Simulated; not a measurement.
## Collinear magnetic orders of EuMn2As2

Aim: find out whether EuMn2As2 carries moments, and which collinear order costs least.

Main program and level: unnamed code; PBE with U = 6 eV on Eu f; plane-wave spin-polarised DFT, collinear, default PAW files, self-consistent single point.

## Step 1: Starting point

It takes space group P-3m1 (No. 164, trigonal). Conventional cell: a = 4.287 Å, b = 4.287 Å, c = 7.225 Å, α = 90.00°, β = 90.00°, γ = 120.00°. Nearest to Eu lie 6 As at 3.11 Å. Nearest to Mn lie 4 As at 2.60 to 2.62 Å. Nearest to As lie 4 Mn at 2.60 to 2.62 Å and 3 Eu at 3.11 Å. Farther neighbours are not listed.

Structure file:

```cif
data_structure
_symmetry_space_group_name_H-M 'P 1'
_symmetry_Int_Tables_number 1
_cell_length_a 4.2870
_cell_length_b 4.2870
_cell_length_c 7.2250
_cell_angle_alpha 90.000
_cell_angle_beta 90.000
_cell_angle_gamma 120.000
_cell_volume 114.99
loop_
_atom_site_label
_atom_site_type_symbol
_atom_site_fract_x
_atom_site_fract_y
_atom_site_fract_z
_atom_site_occupancy
Eu1 Eu 0.00000 0.00000 0.00000 1
Mn2 Mn 0.33333 0.66667 0.62000 1
Mn3 Mn 0.66667 0.33333 0.38000 1
As4 As 0.33333 0.66667 0.26000 1
As5 As 0.66667 0.33333 0.74000 1
```

## Step 2: Run 1 (ferro +++)

The density is converged from the given moments; the state reached depends on that start.

All moments start parallel, the simplest order.

The input, input.yaml:

```yaml
crystal:
  lattice:
    - [4.287, 0.0, 0.0]
    - [-2.1435, 3.712650906, 0.0]
    - [0.0, 0.0, 7.225]
  atoms:
    - { symbol: Eu, position: [0.0, 0.0, 0.0], spin: 7.0 }
    - { symbol: Mn, position: [0.3333333333, 0.6666666667, 0.62], spin: 3.5 }
    - { symbol: Mn, position: [0.6666666667, 0.3333333333, 0.38], spin: 3.5 }
    - { symbol: As, position: [0.3333333333, 0.6666666667, 0.26] }
    - { symbol: As, position: [0.6666666667, 0.3333333333, 0.74] }
magnetization:
  spin_polarized: true
kpoints:
  mp_grid: { grid: [10, 10, 6] }
hamiltonian:
  xc: pbe
  hubbard: { sites: [{ species: Eu, l: f, u_eff: 6.0 }] }
scf:
  occupations: { method: fermi_dirac, width: 0.1 }
  lower_state_search: "off"
checkpoint:
  write: ground.run
  compress: false
  write_wavefunctions: false
  write_every: 100000
```

Launch:

```console
dft run input.yaml --threads 4 --pin off --max-ram 8192MiB --backend cpu --events-out ev --progress --plain --runs-dir out
```

Numbers of over 12 decimals in the logs are rounded to 6 here.

Output:

```text
Eu: projections on atomic orbitals take those of the free atom [Kr 4d10] 4f7 5s2 5p6 5d0 6s2, of charge +0.00 (hamiltonian.pseudopotentials.projection_atoms); the dataset's partial waves leave at most 1.0e-3 of an orbital's norm unspanned inside its sphere
Mn: projections on atomic orbitals take those of the free atom [Ne] 3s2 3p6 3d5 4s2, of charge +0.00 (hamiltonian.pseudopotentials.projection_atoms); the dataset's partial waves leave at most 9.0e-7 of an orbital's norm unspanned inside its sphere
As: projections on atomic orbitals take those of the free atom [Ar] 3d10 4s2 4p3, of charge +0.00 (hamiltonian.pseudopotentials.projection_atoms); the dataset's partial waves leave at most 1.7e-6 of an orbital's norm unspanned inside its sphere
Engine: dft, aarch64-unknown-linux-gnu
Pseudopotentials: kind: paw
Pseudopotential: Eu, paw, valence charge 17, recommended cutoff 420 eV (normal), Eu.paw
Pseudopotential: Mn, paw, valence charge 15, recommended cutoff 420 eV (normal), Mn.paw
Pseudopotential: As, paw, valence charge 15, recommended cutoff 420 eV (normal), As.paw
Functional definition: PBE
  parameter kappa = 0.804
  parameter beta = 0.066725
  exchange = pbe_x(kappa = kappa, mu = beta*pi^2/3)
  correlation = pbe_c(beta = beta)
Crystal: 5 atoms, lattice volume = 114.994 Å³
Basis set: ecut = 420 eV, 2251 PW (Γ)
Bands: 55, of which v1, the nominal top of the filled ones, is band 39 counted from 1 (38 counted from 0)
Symmetry: 12 space group operations
Space group: P-3m1 (ITA 164), of the structure as read, at distance tolerance 4.9e-5 Å
Magnetic group: BNS 164.85 (UNI 1315), of the structure as read, at distance tolerance 4.9e-5 Å
k-points: 72 of 600
Non-local potential: Eu, projectors of the file, l = 0: 3, l = 1: 2, l = 2: 2, l = 3: 3
Non-local potential: Mn, projectors of the file, l = 0: 3, l = 1: 2, l = 2: 3, l = 3: 1
Non-local potential: As, projectors of the file, l = 0: 2, l = 1: 2, l = 2: 3, l = 3: 1
PAW form: soft (Blöchl's): semilocal exchange-correlation on the pseudo side does not see the compensation charge
PAW one-centre angular grid: Eu, 590 points (default); XC on 64 Gauss nodes
PAW one-centre angular grid: Mn, 590 points (default); XC on 64 Gauss nodes
PAW one-centre angular grid: As, 590 points (default); XC on 64 Gauss nodes
Initial density: superposition of atomic densities (chi_scale 0.1, normalization cell)
Starting moments: Σ|m| = 14 μB on 3 of 5 sites
Initial wavefunctions: pseudopotential atomic-orbital guess
Functional: x = pbe(κ = 0.804, μ = 0.219515), c = pbe(β = 0.066725)
SCF iter   1: F=—  HF=-26275.969542 eV  |F-HF|=—  |Δ(HF+E_count)|=         —  Δρ=1.92e-1 (↑1.92e-1 ↓1.45e-1)  dr2=3.43e0  dr2_m=2.96e1  M=14.868 μB ∫|m|=15.138 μB  β_m=1.00  ethr=3.10e-3  ⟨swp⟩=5.8  Hψ=25803  notcnv=0  defer=32
preconditioner: auto → Kerker (q_TF=auto, 2.552 Å⁻¹)  [metal: Δε(μ)=0.001 eV  Ē_g=9.650 eV  σ=0.100 eV  W_gap=0.00  n_scr=34 (ndim 8)  ℏωp=21.6 eV  f_vac=0.002  D(μ)=6.99/eV (n_scr^D=66)]
spin=Collinear: Kerker preconditioning applied to the charge; magnetization (m = ρ↑ − ρ↓) channel mixes plain (no charge-response kernel on spin).
SCF iter   2: F=—  HF=-26268.562748 eV  |F-HF|=—  |Δ(HF+E_count)|=    7.41e0  Δρ=3.59e-2 (↑3.59e-2 ↓1.85e-2)  dr2=9.83e-1  dr2_m=6.57e-1  M=15.076 μB ∫|m|=15.430 μB  β_m=1.00  ethr=3.10e-3  ⟨swp⟩=3.0  Hψ=18502  notcnv=0  defer=702
SCF iter   3: F=—  HF=-26272.928277 eV  |F-HF|=—  |Δ(HF+E_count)|=    4.37e0  Δρ=1.18e-2 (↑1.18e-2 ↓7.52e-3)  dr2=4.60e-1  dr2_m=2.36e-2  M=15.170 μB ∫|m|=15.527 μB  β_m=1.00  ethr=1.28e-3  ⟨swp⟩=3.2  Hψ=14522  notcnv=0  defer=701
SCF iter   4: F=—  HF=-26274.691590 eV  |F-HF|=—  |Δ(HF+E_count)|=    1.76e0  Δρ=1.16e-2 (↑1.16e-2 ↓2.67e-3)  dr2=1.27e-1  dr2_m=3.60e-2  M=15.098 μB ∫|m|=15.475 μB  β_m=0.30  ethr=5.97e-4  ⟨swp⟩=3.4  Hψ=14382  notcnv=0  defer=685
SCF iter   5: F=—  HF=-26276.947799 eV  |F-HF|=—  |Δ(HF+E_count)|=    2.26e0  Δρ=6.42e-3 (↑6.05e-3 ↓6.42e-3)  dr2=1.95e-1  dr2_m=9.73e-3  M=15.302 μB ∫|m|=15.648 μB  β_m=1.00  ethr=1.65e-4  ⟨swp⟩=2.8  Hψ=15424  notcnv=0  defer=676
SCF iter   6: F=—  HF=-26277.689377 eV  |F-HF|=—  |Δ(HF+E_count)|=   7.42e-1  Δρ=3.64e-3 (↑3.64e-3 ↓3.29e-3)  dr2=5.81e-2  dr2_m=1.55e-3  M=15.338 μB ∫|m|=15.683 μB  β_m=1.00  ethr=1.65e-4  ⟨swp⟩=2.5  Hψ=14392  notcnv=0  defer=678
SCF iter   7: F=—  HF=-26278.103219 eV  |F-HF|=—  |Δ(HF+E_count)|=   4.14e-1  Δρ=3.31e-3 (↑3.31e-3 ↓1.60e-3)  dr2=1.82e-2  dr2_m=1.74e-3  M=15.339 μB ∫|m|=15.685 μB  β_m=1.00  ethr=7.54e-5  ⟨swp⟩=2.4  Hψ=13380  notcnv=0  defer=674
SCF iter   8: F=—  HF=-26278.238452 eV  |F-HF|=—  |Δ(HF+E_count)|=   1.35e-1  Δρ=1.05e-3 (↑1.05e-3 ↓7.45e-4)  dr2=1.56e-3  dr2_m=3.78e-4  M=15.342 μB ∫|m|=15.686 μB  β_m=0.30  ethr=2.37e-5  ⟨swp⟩=2.1  Hψ=13958  notcnv=0  defer=674
Mixer restart at iter 8: flushing history
spin-set hold released at iteration 8 (site moments contracting): the magnetisation degrees of freedom join the quasi-Newton model from the next iteration; the mixer history was flushed
SCF iter   9: F=—  HF=-26278.298728 eV  |F-HF|=—  |Δ(HF+E_count)|=   6.03e-2  Δρ=9.70e-4 (↑9.57e-4 ↓9.70e-4)  dr2=1.48e-3  dr2_m=6.47e-4  M=15.362 μB ∫|m|=15.703 μB  β_m=0.65  ethr=2.03e-6  ⟨swp⟩=2.9  Hψ=13304  notcnv=0  defer=672
SCF iter  10: F=—  HF=-26278.360256 eV  |F-HF|=—  |Δ(HF+E_count)|=   6.15e-2  Δρ=1.00e-3 (↑1.00e-3 ↓9.15e-4)  dr2=8.43e-4  dr2_m=9.13e-4  M=15.428 μB ∫|m|=15.757 μB  β_m=0.82  ethr=1.92e-6  ⟨swp⟩=3.0  Hψ=13725  notcnv=0  defer=672
SCF iter  11: F=—  HF=-26278.360627 eV  |F-HF|=—  |Δ(HF+E_count)|=   3.72e-4  Δρ=5.95e-4 (↑2.18e-4 ↓5.95e-4)  dr2=1.20e-3  dr2_m=6.72e-5  M=15.463 μB ∫|m|=15.786 μB  β_m=0.80  ethr=1.10e-6  ⟨swp⟩=2.0  Hψ=11568  notcnv=0  defer=670
SCF iter  12: F=—  HF=-26278.360610 eV  |F-HF|=—  |Δ(HF+E_count)|=   1.75e-5  Δρ=3.88e-4 (↑3.88e-4 ↓3.32e-4)  dr2=4.64e-4  dr2_m=3.79e-6  M=15.456 μB ∫|m|=15.779 μB  β_m=0.64  ethr=1.10e-6  ⟨swp⟩=2.0  Hψ=12804  notcnv=0  defer=665
SCF iter  13: F=—  HF=-26278.360532 eV  |F-HF|=—  |Δ(HF+E_count)|=   7.81e-5  Δρ=7.33e-5 (↑5.70e-5 ↓7.33e-5)  dr2=3.55e-5  dr2_m=1.30e-6  M=15.464 μB ∫|m|=15.785 μB  β_m=0.82  ethr=6.03e-7  ⟨swp⟩=2.1  Hψ=9509  notcnv=0  defer=658
SCF iter  14: F=—  HF=-26278.360535 eV  |F-HF|=—  |Δ(HF+E_count)|=   3.70e-6  Δρ=4.79e-5 (↑4.79e-5 ↓2.52e-5)  dr2=8.98e-6  dr2_m=6.19e-7  M=15.464 μB ∫|m|=15.786 μB  β_m=0.66  ethr=4.61e-8  ⟨swp⟩=2.0  Hψ=12345  notcnv=0  defer=658
SCF iter  15: F=—  HF=-26278.360532 eV  |F-HF|=—  |Δ(HF+E_count)|=   2.92e-6  Δρ=1.78e-5 (↑1.78e-5 ↓1.33e-5)  dr2=2.37e-6  dr2_m=8.33e-8  M=15.464 μB ∫|m|=15.786 μB  β_m=0.78  ethr=1.17e-8  ⟨swp⟩=2.5  Hψ=12538  notcnv=0  defer=657
SCF iter  16: F=—  HF=-26278.360533 eV  |F-HF|=—  |Δ(HF+E_count)|=   2.00e-7  Δρ=1.82e-5 (↑1.82e-5 ↓6.30e-6)  dr2=4.61e-7  dr2_m=1.11e-7  M=15.464 μB ∫|m|=15.785 μB  β_m=0.67  ethr=3.08e-9  ⟨swp⟩=2.4  Hψ=10978  notcnv=0  defer=657
SCF iter  17: F=-26278.360533 eV  HF=-26278.360533 eV  |F-HF|=1.71e-8  |Δ(HF+E_count)|=   1.02e-7  Δρ=4.40e-6 (↑3.22e-6 ↓4.40e-6)  dr2=7.70e-8  dr2_m=4.79e-9  M=15.463 μB ∫|m|=15.785 μB  ethr=1.30e-10  ⟨swp⟩=10.5  Hψ=34068  notcnv=0
SCF 1 converged in 17 iterations: F = -26278.360533 eV  dr2 = 7.70e-8
  greatest PAW one-centre occupation: 1.002 electrons in one spin orbital (limit 2), on the Mn atom at site 2 (counted from 0), in its partial waves of l = 1
SCF converged after 17 iterations
Magnetization: 15.4632 μB (46.2316 up, 30.7684 down)
Absolute magnetization: 15.7843 μB (∫|ρ↑−ρ↓|, with the PAW one-centre terms)
Spin contamination: 0.1966 ħ² per cell (⟨S²⟩ above its minimum at these occupations)
Per-site moments (μB) at R_I (Å): [(6.936433, 1.281733), (3.810901, 1.072913), (3.810901, 1.072913), (-0.060103, 1.072913), (-0.060103, 1.072913)]
Free energy (F): -26278.360533 eV
Harris-Foulkes:  -26278.360533 eV  (|F-HF|=1.71e-8)
Internal energy: -26278.190975 eV  (E = F + TS)
E sigma→0 (E₀):  -26278.275754 eV
Entropy (-TS):   -0.169557 eV (-33.911 meV/atom)
Fermi energy:    10.698919 eV
--- Per-component energies (eV) ---
  E_band       = -1072.878950
  E_kinetic    = 1157.719218
  E_local      = -10219.739261  (includes V_loc(G=0)·N_el)
  E_nonlocal   = -362.669361
  E_hartree    = 4697.591415
  E_xc         = -558.129928
  E_vxc        = -645.924616  (∫ρ·V_xc dr)
  E_hubbard    = 0.159092  (on-site DFT+U / exact-exchange correction)
  E_vhub       = -20.583265  (the Hubbard potential's part of the band-sum identity)
  E_paw        = -12672.659621  (= ΣΔE_a)
  E_vpaw       = -376.858942  (= ΣTr[D̂ρ^β])
  E_aug_tail   = -0.000005  (compensation charges beyond the density's cutoff)
  E_ewald      = -8320.462523
  E_smearing   = -0.169557  (= −TS)
  E_closure    = -0.000000  (closes the sum)
  Σ components = -26278.360533   (vs F -26278.360533, Δ=0.00e0)
Occupation matrices written to <dir>
```

Elapsed: 21 s, on 4 threads of Arm Neoverse V2, shared host; peak memory 1.1 GiB; 78 s of CPU time.

The column dr2 measures how far the density is from self-consistency, as an energy; F and HF (Harris–Foulkes) agree once it is small.

Site moment by atom:

```tsv
atom	site moment (μB)
Eu1	6.94
Mn2	3.81
Mn3	3.81
As4	-0.06
As5	-0.06
```

The run ends ferromagnetic, with moments up to 6.94 μB.

## Step 3: Order 2, typed as antiferro q=(0,1/2,1/2) +−+−−+

Wavevectors q are in fractions of the reciprocal vectors of the first cell as typed.

Opposed moments come next.

This order needs a doubled cell of 10 atoms.

input.yaml, the sections that differ from step 2:

```yaml
crystal:
  lattice:
    - [4.287, 0.0, 0.0]
    - [-4.287, 7.425301812, 0.0]
    - [-2.1435, 3.712650906, 7.225]
  atoms:
    - { symbol: Eu, position: [0.0, 0.0, 0.0], spin: 7.0 }
    - { symbol: Eu, position: [0.0, 0.5, 0.0], spin: -7.0 }
    - { symbol: Mn, position: [0.3333333333, 0.0233333333, 0.62], spin: 3.5 }
    - { symbol: Mn, position: [0.3333333333, 0.5233333333, 0.62], spin: -3.5 }
    - { symbol: Mn, position: [0.6666666667, 0.9766666666, 0.38], spin: -3.5 }
    - { symbol: Mn, position: [0.6666666667, 0.4766666666, 0.38], spin: 3.5 }
    - { symbol: As, position: [0.3333333333, 0.2033333333, 0.26] }
    - { symbol: As, position: [0.3333333333, 0.7033333333, 0.26] }
    - { symbol: As, position: [0.6666666667, 0.7966666666, 0.74] }
    - { symbol: As, position: [0.6666666667, 0.2966666666, 0.74] }
kpoints:
  mp_grid: { grid: [10, 5, 10] }
# magnetization, hamiltonian, scf, checkpoint: as in step 2
```

Output:

```text
[...]
Crystal: 10 atoms, lattice volume = 229.988 Å³
Basis set: ecut = 420 eV, 4515 PW (Γ)
Bands: 110, of which v1, the nominal top of the filled ones, is band 77 counted from 1 (76 counted from 0)
Symmetry: 2 space group operations
[...]
k-points: 141 of 500 (time reversal used)
[...]
Starting moments: Σ|m| = 28 μB on 6 of 10 sites
Starting magnetic order: antiferromagnet; a translation exchanges its spin sublattices: spin-degenerate at every k-point
[...]
SCF iter   1: F=—  HF=-52552.922386 eV  |F-HF|=—  |Δ(HF+E_count)|=         —  Δρ=1.71e-1 (↑1.71e-1 ↓1.71e-1)  dr2=6.47e0  dr2_m=5.99e1  M=0.000 μB ∫|m|=30.243 μB  β_m=1.00  ethr=3.10e-3  ⟨swp⟩=4.7  Hψ=48469  notcnv=0  defer=947
[...]
SCF iter   2: F=—  HF=-52541.412318 eV  |F-HF|=—  |Δ(HF+E_count)|=    1.15e1  Δρ=2.83e-2 (↑2.83e-2 ↓2.83e-2)  dr2=2.34e0  dr2_m=1.22e0  M=0.000 μB ∫|m|=30.825 μB  β_m=1.00  ethr=3.10e-3  ⟨swp⟩=3.0  Hψ=39886  notcnv=0  defer=2192
[...]
spin=Collinear: Resta preconditioning applied to the charge; magnetization (m = ρ↑ − ρ↓) channel mixes plain (no charge-response kernel on spin).
SCF iter   3: F=—  HF=-52545.566517 eV  |F-HF|=—  |Δ(HF+E_count)|=    4.15e0  Δρ=8.90e-3 (↑8.90e-3 ↓8.90e-3)  dr2=7.56e-1  dr2_m=2.85e-2  M=0.000 μB ∫|m|=30.845 μB  β_m=1.00  ethr=1.52e-3  ⟨swp⟩=2.1  Hψ=25884  notcnv=0  defer=2213
[...]
SCF iter  20: F=-52557.879895 eV  HF=-52557.879895 eV  |F-HF|=6.68e-9  |Δ(HF+E_count)|=   2.96e-8  Δρ=2.61e-6 (↑2.61e-6 ↓2.61e-6)  dr2=2.67e-8  dr2_m=1.01e-8  M=0.000 μB ∫|m|=31.086 μB  ethr=6.49e-11  ⟨swp⟩=13.0  Hψ=67009  notcnv=0
SCF 1 converged in 20 iterations: F = -52557.879895 eV  dr2 = 2.67e-8
[...]
SCF converged after 20 iterations
Magnetization: 0.0000 μB (77.0000 up, 77.0000 down)
Absolute magnetization: 31.0978 μB (∫|ρ↑−ρ↓|, with the PAW one-centre terms)
[...]
Per-site moments (μB) at R_I (Å): [(6.884236, 1.281733), (-6.884236, 1.281733), (3.840855, 1.072913), (-3.840855, 1.072913), (-3.828854, 1.072913), (3.828854, 1.072913), (0.014112, 1.072913), (-0.014112, 1.072913), (0.00429068, 1.072913), (-0.00429068, 1.072913)]
Free energy (F): -52557.879895 eV
[...]
Internal energy: -52557.847506 eV  (E = F + TS)
E sigma→0 (E₀):  -52557.863700 eV
Entropy (-TS):   -0.032389 eV (-3.239 meV/atom)
Fermi energy:    10.559359 eV
[...]
Occupation matrices written to <dir>
```

Wall time 2.7 min (4 threads); peak memory 4.8 GiB.

Site moment by atom:

```tsv
atom	site moment (μB)
Eu1	6.88
Eu2	-6.88
Mn3	3.84
Mn4	-3.84
Mn5	-3.83
Mn6	3.83
As7	0.01
As8	-0.01
As9	0.00
As10	0.00
```

The run ends antiferromagnetic, with moments up to 6.88 μB, 116 meV an atom below the first run in free energy.

## Step 4: Order 3, typed as antiferro q=(0,1/2,0) +−+−−+

The density is converged from the given moments; the state reached depends on that start.

This order needs a doubled cell of 10 atoms.

This run holds the same structure in another cell (c 8.401 → 7.225 Å, α 59.3 → 90.0°, β 104.8 → 90.0°).

input.yaml, the sections that differ from step 3:

```yaml
crystal:
  lattice:
    - [4.287, 0.0, 0.0]
    - [-4.287, 7.425301812, 0.0]
    - [0.0, 0.0, 7.225]
  atoms:
    - { symbol: Eu, position: [0.0, 0.0, 0.0], spin: 7.0 }
    - { symbol: Eu, position: [0.0, 0.5, 0.0], spin: -7.0 }
    - { symbol: Mn, position: [0.3333333333, 0.3333333334, 0.62], spin: 3.5 }
    - { symbol: Mn, position: [0.3333333333, 0.8333333333, 0.62], spin: -3.5 }
    - { symbol: Mn, position: [0.6666666667, 0.1666666666, 0.38], spin: -3.5 }
    - { symbol: Mn, position: [0.6666666667, 0.6666666666, 0.38], spin: 3.5 }
    - { symbol: As, position: [0.3333333333, 0.3333333334, 0.26] }
    - { symbol: As, position: [0.3333333333, 0.8333333333, 0.26] }
    - { symbol: As, position: [0.6666666667, 0.1666666666, 0.74] }
    - { symbol: As, position: [0.6666666667, 0.6666666666, 0.74] }
kpoints:
  mp_grid: { grid: [10, 5, 6] }
# magnetization, hamiltonian, scf, checkpoint: as in step 3
```

Output:

```text
[...]
Crystal: 10 atoms, lattice volume = 229.988 Å³
Basis set: ecut = 420 eV, 4491 PW (Γ)
Bands: 110, of which v1, the nominal top of the filled ones, is band 77 counted from 1 (76 counted from 0)
Symmetry: 4 space group operations
[...]
k-points: 96 of 300
[...]
Starting moments: Σ|m| = 28 μB on 6 of 10 sites
[...]
Free energy (F): -52557.856049 eV
[...]
Internal energy: -52557.812305 eV  (E = F + TS)
E sigma→0 (E₀):  -52557.834177 eV
Entropy (-TS):   -0.043744 eV (-4.374 meV/atom)
Fermi energy:    10.551237 eV
[...]
Occupation matrices written to <dir>
[key lines of the parts left out:]
SCF converged after 21 iterations
Magnetization: 0.0000 μB (77.0000 up, 77.0000 down)
```

Elapsed: 1.9 min, on 4 threads; peak memory 3.9 GiB; 7.7 min of CPU time.

Site moment by atom:

```tsv
atom	site moment (μB)
Eu1	6.89
Eu2	-6.89
Mn3	3.84
Mn4	-3.84
Mn5	-3.84
Mn6	3.84
As7	0.01
As8	-0.01
As9	-0.01
As10	0.01
```

The run ends antiferromagnetic, with moments up to 6.89 μB, 113 meV an atom below the first run in free energy.

## Step 5: Run 4 (antiferro q=(0,0,1/2) +−+−−+)

The cell is doubled to 10 atoms to hold this order.

This run holds the same structure in another cell (b 8.574 → 4.287 Å, c 7.225 → 14.450 Å).

input.yaml, the sections that differ from step 4:

```yaml
crystal:
  lattice:
    - [4.287, 0.0, 0.0]
    - [-2.1435, 3.712650906, 0.0]
    - [0.0, 0.0, 14.45]
  atoms:
    - { symbol: Eu, position: [0.0, 0.0, 0.0], spin: 7.0 }
    - { symbol: Eu, position: [0.0, 0.0, 0.5], spin: -7.0 }
    - { symbol: Mn, position: [0.3333333333, 0.6666666667, 0.31], spin: 3.5 }
    - { symbol: Mn, position: [0.3333333333, 0.6666666667, 0.81], spin: -3.5 }
    - { symbol: Mn, position: [0.6666666667, 0.3333333333, 0.19], spin: -3.5 }
    - { symbol: Mn, position: [0.6666666667, 0.3333333333, 0.69], spin: 3.5 }
    - { symbol: As, position: [0.3333333333, 0.6666666667, 0.13] }
    - { symbol: As, position: [0.3333333333, 0.6666666667, 0.63] }
    - { symbol: As, position: [0.6666666667, 0.3333333333, 0.37] }
    - { symbol: As, position: [0.6666666667, 0.3333333333, 0.87] }
kpoints:
  mp_grid: { grid: [10, 10, 3] }
# magnetization, hamiltonian, scf, checkpoint: as in step 4
```

Output:

```text
[...]
Crystal: 10 atoms, lattice volume = 229.988 Å³
Basis set: ecut = 420 eV, 4483 PW (Γ)
Bands: 110, of which v1, the nominal top of the filled ones, is band 77 counted from 1 (76 counted from 0)
Symmetry: 12 space group operations
[...]
k-points: 36 of 300
[...]
Starting moments: Σ|m| = 28 μB on 6 of 10 sites
[...]
Free energy (F): -52557.997858 eV
[...]
Internal energy: -52557.909172 eV  (E = F + TS)
E sigma→0 (E₀):  -52557.953515 eV
Entropy (-TS):   -0.088686 eV (-8.869 meV/atom)
Fermi energy:    10.615599 eV
[...]
Occupation matrices written to <dir>
[key lines of the parts left out:]
SCF converged after 20 iterations
Magnetization: 0.0000 μB (77.0000 up, 77.0000 down)
```

The job ended after 24 s (4 threads; peak memory 1.9 GiB).

The run ends antiferromagnetic, with moments up to 6.87 μB, 128 meV an atom below the first run in free energy.

(Part 1 of 2 ends here.)

[Logs and program files are shortened in this print: banners, set-up blocks, solver, clock and traceback lines can be left out without a mark of their own.]

[Logs are printed without paths, hosts, clocks, repeated set-up lines and the standing remarks that a program may print on its own settings, such as how far it seeks lower states.]

[Hosts, paths, dates, database ids (printed as entryN), source tags and the programs' standing remarks are cut or masked in the printed files.]

[Where a cell is said to come from a database of computed structures, the database is the Materials Project.]
